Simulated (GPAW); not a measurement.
## BN (P6_3mc): the B K absorption edge

How does the B K edge of BN (P6_3mc) move when the bonds are compressed or stretched?

Program: GPAW 26.7.0. Level of theory: X-ray absorption from dipole matrix elements to empty bands, plane-wave PAW LDA. Results are calculated unless marked as measured.

The database entry behind the starting cell has ideal inner coordinates that were not refined, so it need not match the best structure at ambient conditions.

## (1) Starting point

Symmetry: P6_3mc, No. 186, hexagonal system. Conventional cell: a = 2.536 Å, b = 2.536 Å, c = 4.199 Å, α = 90.00°, β = 90.00°, γ = 120.00°. Nearest to N lie 4 B at 1.56 to 1.57 Å. B has 4 N at 1.56 to 1.57 Å nearest. Farther neighbours and most contacts between anions are not listed.

Coordinates:

```cif
data_structure
_symmetry_space_group_name_H-M 'P 1'
_symmetry_Int_Tables_number 1
_cell_length_a 2.5360
_cell_length_b 2.5360
_cell_length_c 4.1990
_cell_angle_alpha 90.000
_cell_angle_beta 90.000
_cell_angle_gamma 120.000
_cell_volume 23.39
loop_
_atom_site_label
_atom_site_type_symbol
_atom_site_fract_x
_atom_site_fract_y
_atom_site_fract_z
_atom_site_occupancy
N1 N 0.33333 0.66667 0.87500 1
N2 N 0.66667 0.33333 0.37500 1
B3 B 0.33333 0.66667 0.50000 1
B4 B 0.66667 0.33333 0.00000 1
```

## (2) The field without a hole

The ground state comes first: it tells whether the system has a gap, which decides how the excited electron is treated.

The input, scf.py:

```python
import numpy as np
from ase import Atoms
from ase.parallel import parprint, paropen
from gpaw import GPAW, PW, FermiDirac, Mixer, MixerDif, setup_paths
from gpaw.test import gen
setup_paths.insert(0, '.')
gen('B', name='nch1s', xcname='LDA', corehole=(1, 0, 0), write_xml=True)
from gpaw.mpi import world
world.barrier()

atoms = Atoms('N2B2',
    cell=[[2.536, 0, 0],
     [-1.268, 2.19624042, 0],
     [0, 0, 4.199]],
    scaled_positions=[[0.33333333, 0.66666667, 0.875],
     [0.66666667, 0.33333333, 0.375],
     [0.33333333, 0.66666667, 0.5],
     [0.66666667, 0.33333333, 0]],
    pbc=True)
atoms.calc = calc = GPAW(legacy_gpaw=True, mode=PW(500, force_complex_dtype=True), xc='LDA', setups={2: 'nch1s'},
    kpts={'size': (11, 11, 6), 'gamma': True}, occupations=FermiDirac(0.05),
    charge=0, mixer=Mixer(0.1, 5, 50), maxiter=150,
    convergence={'density': 0.0001, 'eigenstates': 1e-6}, txt='scf.txt')
energy = atoms.get_potential_energy() + calc.get_reference_energy()
ef = calc.get_fermi_level()
out = dict(energy=energy, fermi=ef, forces=atoms.get_forces().tolist())
parprint(f'all-electron energy {energy:.4f} eV, Fermi level {ef:.4f} eV')
ev = np.array([[calc.get_eigenvalues(k, s) for k in range(len(calc.get_ibz_k_points()))] for s in range(calc.get_number_of_spins())])
out['homo'], out['lumo'], out['counts'] = ev[ev < ef].max(), ev[ev > ef].min(), sorted(set((ev < ef).sum((0, 2)).tolist()))
out['filled'] = (ev[:, 0] < ef).sum(1).tolist()
import json
with paropen('out.json', 'w') as f:
    json.dump(out, f)
```

Run with:

```bash
$ OMP_NUM_THREADS=1 mpirun -n 4 gpaw python scf.py
```

Numbers of over 12 decimals in the logs are rounded to 6 here.

The program printed:

```text
Input parameters:
  convergence: {density: 0.0001,
                eigenstates: 1e-06}
  kpts: {gamma: True,
         size: (11, 11, 6)}
  maxiter: 150
  mixer: {backend: pulay,
          beta: 0.1,
          method: separate,
          nmaxold: 5,
          weight: 50}
  mode: {ecut: 500.0,
         force_complex_dtype: True,
         name: pw}
  occupations: {fixmagmom: False,
                name: fermi-dirac,
                width: 0.05}
  setups: {2: nch1s}

Initialize ...

[... PAW data sets ...]

Reference energy: -4266.977458  # eV

Spin-paired calculation

[... convergence settings ...]
Symmetries present (total): 2
  [... symmetry matrices ...]

726 k-points: 11 x 11 x 6 Monkhorst-Pack grid + [0.000000,0.000000,1/12]
204 k-points in the irreducible part of the Brillouin zone
       k-points in crystal coordinates                weights
   0:     0.00000000    0.00000000    0.00000000          1/726
   1:     0.00000000    0.00000000    0.16666667          2/726
   2:     0.00000000    0.00000000    0.33333333          2/726
   3:     0.00000000    0.00000000    0.50000000          1/726
   4:     0.00000000    0.09090909   -0.33333333          2/726
   5:     0.00000000    0.09090909   -0.16666667          2/726
   6:     0.00000000    0.09090909    0.00000000          2/726
   7:     0.00000000    0.09090909    0.16666667          2/726
   8:     0.00000000    0.09090909    0.33333333          2/726
   9:     0.00000000    0.09090909    0.50000000          2/726
          ...
 203:     0.45454545    0.45454545    0.50000000          4/726

Wave functions: Plane wave expansion
  Cutoff energy: 500.000 eV
  Number of coefficients (min, max): 581, 608
  Pulay-stress correction: 0.000000 eV/Ang^3 (de/decut=0.000000)
  Using FFTW library
  Wavefunction extrapolation:
    Improved wavefunction reuse through dual PAW basis

Occupation numbers: Fermi-Dirac:
  width: 0.0500  # eV

Eigensolver
   Davidson(niter=2)

Densities:
  Coarse grid: 14*14*24 grid
  Fine grid: 28*28*48 grid
  Total Charge: 0.000000

Density mixing:
  Method: separate
  Backend: pulay
  Linear mixing parameter: 0.1
  old densities: 5
  Width of damping distribution: 1.1
  Damping of long wavelength oscillations: 50

[... Hamiltonian set-up ...]
Number of atoms: 4
Number of atomic orbitals: 16
Number of bands in calculation: 14
Number of valence electrons: 16
Bands to converge: occupied

... initialized

Initializing position-dependent things.

Density initialized from atomic densities
Creating initial wave functions:
  14 bands from LCAO basis set

        N
        B

          N
          B

Atomic positions and initial magnetic moments

Positions:
   0 N     -0.000000    1.464160    3.674125    ( 0.0000,  0.0000,  0.0000)
   1 N      1.268000    0.732080    1.574625    ( 0.0000,  0.0000,  0.0000)
   2 B     -0.000000    1.464160    2.099500    ( 0.0000,  0.0000,  0.0000)
   3 B      1.268000    0.732080    0.000000    ( 0.0000,  0.0000,  0.0000)

Unit cell:
           periodic     x           y           z      points  spacing
  1. axis:    yes    2.536000    0.000000    0.000000    14     0.1569
  2. axis:    yes   -1.268000    2.196240    0.000000    14     0.1569
  3. axis:    yes    0.000000    0.000000    4.199000    24     0.1750

  Lengths:   2.536000   2.536000   4.199000
  Angles:   90.000000  90.000000 120.000000

Effective grid spacing dv^(1/3) = 0.1707

iter:   1   -39.337634
iter:   2   -38.731448   -1.39  -0.77
iter:   3   -37.707559   -0.83  -0.84
iter:   4   -37.613069   -2.54  -1.23
iter:   5   -37.597936   -2.48  -1.50
iter:   6   -37.602153   -2.52  -1.97
iter:   7   -37.589707   -2.82  -1.94
iter:   8   -37.589741   -4.94  -3.35
iter:   9   -37.589818c  -5.45  -3.23
iter:  10   -37.589724c  -4.86  -2.98
iter:  11   -37.589724c  -6.89c -4.43c

Converged after 11 iterations.

Dipole moment: (-0.000000, 0.000000, 1.959689) |e|*Ang

Energy contributions relative to reference atoms: (reference = -4266.977458)

Kinetic:        +28.413262
Potential:      -25.138026
External:        +0.000000
XC:             -40.730854
Entropy (-ST):   -0.000000
Local:           -0.134106
SIC:             +0.000000
--------------------------
Free energy:    -37.589724
Extrapolated:   -37.589724

Showing only first 2 kpts
 Kpt  Band  Eigenvalues  Occupancy
  0     6     10.20860    2.00000
  0     7     10.20866    2.00000
  0     8     18.46567    0.00000
  0     9     18.46567    0.00000

  1     6     10.01047    2.00000
  1     7     10.01053    2.00000
  1     8     18.66685    0.00000
  1     9     18.66685    0.00000

Fermi level: 11.78225

Gap: 5.105 eV
Transition (v -> c):
  (s=0, k=0, n=7, [0.00, 0.00, 0.00]) -> (s=0, k=160, n=8, [0.36, 0.36, 0.00])
Direct/indirect transitions are different
Direct gap: 8.192 eV
Transition at: (s=0, k=36, n=7, [0.09, 0.00, 0.00])

Forces in eV/Ang:
  0 N     0.00000   -0.00011   -0.03930
  1 N     0.00000    0.00011   -0.03930
  2 B     0.00000   -0.00000    0.05193
  3 B     0.00000    0.00000    0.05193
Scalar-relativistic atomic LDA calculation for B (Boron, Z=5)
Core hole in 1s state (1s occupation: 2.0)
300 radial gridpoints.
|------------------------------------------------|
|------------------------------------------------|
[... the atom generator's iteration count ...]

Energy contributions:
-------------------------
Kinetic:      +24.180604
XC:            -3.523894
Potential:    -45.007336
-------------------------
Total:        -24.350626

state      eigenvalue         ekin         rmax
-----------------------------------------------
1s^2.0 :    -6.565858    10.670813        0.212
2s^2.0 :    -0.344821     1.048488        1.518
2p^1.0 :    -0.136481     0.742001        1.561
-----------------------------------------------
(units: Bohr and Hartree)

Generating PAW setup
Kinetic energy of the core from tauc = 21.348427
Cutoffs:
rc(s)=1.200
rc(p)=1.200
rc(d)=1.200
rc(vbar)=1.080
rc(comp)=1.200
rc(nct)=1.200

Kinetic energy of the core states: 21.341627
Charge: 0.0
Core electrons: 2.0
Valence electrons: 3.0
Pseudo-core charge: 0.117059
Shape function alpha=6.944
Pseudo-electron charge 3.110279
state    eigenvalue         norm
--------------------------------
2s(2) :    -0.344821     1.005361
*s    :     0.655179
2p(1) :    -0.136481     0.982498
*p    :     0.863519
*d    :     0.000000
--------------------------------

Diagonalizing with gridspacing h=0.050

state   all-electron     PAW
-------------------------------
2s:      -0.344821    -0.345234
2p:      -0.136481    -0.136840
*d:                    0.041809
*f:                    0.072211
-------------------------------
all-electron energy -4304.5672 eV, Fermi level 11.7822 eV
```

It took 9.1 s on 4 MPI ranks of Arm Neoverse V2, shared host; peak memory 0.17 GiB; 36 s of CPU time.

The mesh shows a gap of 5.11 eV, so the hole is first treated in a charged cell, without the excited electron.

## (3) Supercell without a hole, the energy reference

The photon energy needs a difference of total energies, so the cell and mesh of the coming hole run are first run without a hole.

Changes to scf.py since step 2:

```diff
@@ -10,13 +10,25 @@
 
-atoms = Atoms('N2B2',
-    cell=[[2.536, 0, 0],
-     [-1.268, 2.19624042, 0],
-     [0, 0, 4.199]],
-    scaled_positions=[[0.33333333, 0.66666667, 0.875],
-     [0.66666667, 0.33333333, 0.375],
-     [0.33333333, 0.66666667, 0.5],
-     [0.66666667, 0.33333333, 0]],
+atoms = Atoms('N8B8',
+    cell=[[-1.268, -2.19624042, -4.199],
+     [1.268, 2.19624042, -4.199],
+     [5.072, 0, 0]],
+    scaled_positions=[[0.22916667, 0.89583333, 0.83333333],
+     [0.72916667, 0.39583333, 0.83333333],
+     [0.22916667, 0.89583333, 0.33333333],
+     [0.72916667, 0.39583333, 0.33333333],
+     [0.64583333, 0.97916667, 0.16666667],
+     [0.14583333, 0.47916667, 0.16666667],
+     [0.64583333, 0.97916667, 0.66666667],
+     [0.14583333, 0.47916667, 0.66666667],
+     [0.41666667, 0.08333333, 0.83333333],
+     [0.91666667, 0.58333333, 0.83333333],
+     [0.41666667, 0.08333333, 0.33333333],
+     [0.91666667, 0.58333333, 0.33333333],
+     [0.83333333, 0.16666667, 0.16666667],
+     [0.33333333, 0.66666667, 0.16666667],
+     [0.83333333, 0.16666667, 0.66666667],
+     [0.33333333, 0.66666667, 0.66666667]],
     pbc=True)
-atoms.calc = calc = GPAW(legacy_gpaw=True, mode=PW(500, force_complex_dtype=True), xc='LDA', setups={2: 'nch1s'},
-    kpts={'size': (11, 11, 6), 'gamma': True}, occupations=FermiDirac(0.05),
+atoms.calc = calc = GPAW(legacy_gpaw=True, mode=PW(500, force_complex_dtype=True), xc='LDA', setups={8: 'nch1s'},
+    kpts={'size': (5, 5, 5), 'gamma': True}, occupations=FermiDirac(0.02),
     charge=0, mixer=Mixer(0.1, 5, 50), maxiter=150,
```

The program printed:

```text
Input parameters:
  convergence: {density: 0.0001,
                eigenstates: 1e-06}
  kpts: {gamma: True,
         size: (5, 5, 5)}
  maxiter: 150
  mixer: {backend: pulay,
          beta: 0.1,
          method: separate,
          nmaxold: 5,
          weight: 50}
  mode: {ecut: 500.0,
         force_complex_dtype: True,
         name: pw}
  occupations: {fixmagmom: False,
                name: fermi-dirac,
[...]
2s(2) :    -0.344821     1.005361
*s    :     0.655179
2p(1) :    -0.136481     0.982498
*p    :     0.863519
*d    :     0.000000
--------------------------------

Diagonalizing with gridspacing h=0.050

state   all-electron     PAW
-------------------------------
2s:      -0.344821    -0.345234
2p:      -0.136481    -0.136840
*d:                    0.041809
*f:                    0.072211
-------------------------------
all-electron energy -17218.2757 eV, Fermi level 11.8014 eV
[key lines of the parts left out:]
Converged after 12 iterations.
Dipole moment: (-0.808326, -1.400214, -9.868084) |e|*Ang
Free energy:   -150.365882
Fermi level: 11.80139
```

Run time: 44 s. Hardware: 4 MPI ranks; peak memory 0.29 GiB.

Reference energy: -17218.276 eV with the cores included.

[end of part 1 of 4]

[Banner, clock and machine lines of the logs are left out without a mark of their own.]

[Logs are printed without paths, hosts, clocks, repeated set-up lines and the standing remarks that a program may print on its own settings, such as how far it seeks lower states.]

[Hosts, paths, dates, database ids (printed as entryN), source tags and the programs' standing remarks are cut or masked in the printed files.]

[Lists of maxima count a maximum above −3 eV only where it reaches 4 % of the highest in the window and stands out from its surroundings by 2 % of it (1.5 % where it reaches 55 %); shoulders and weaker maxima are passed over, and of the rest the first, up to two pre-edge ones and the few strongest are named.]
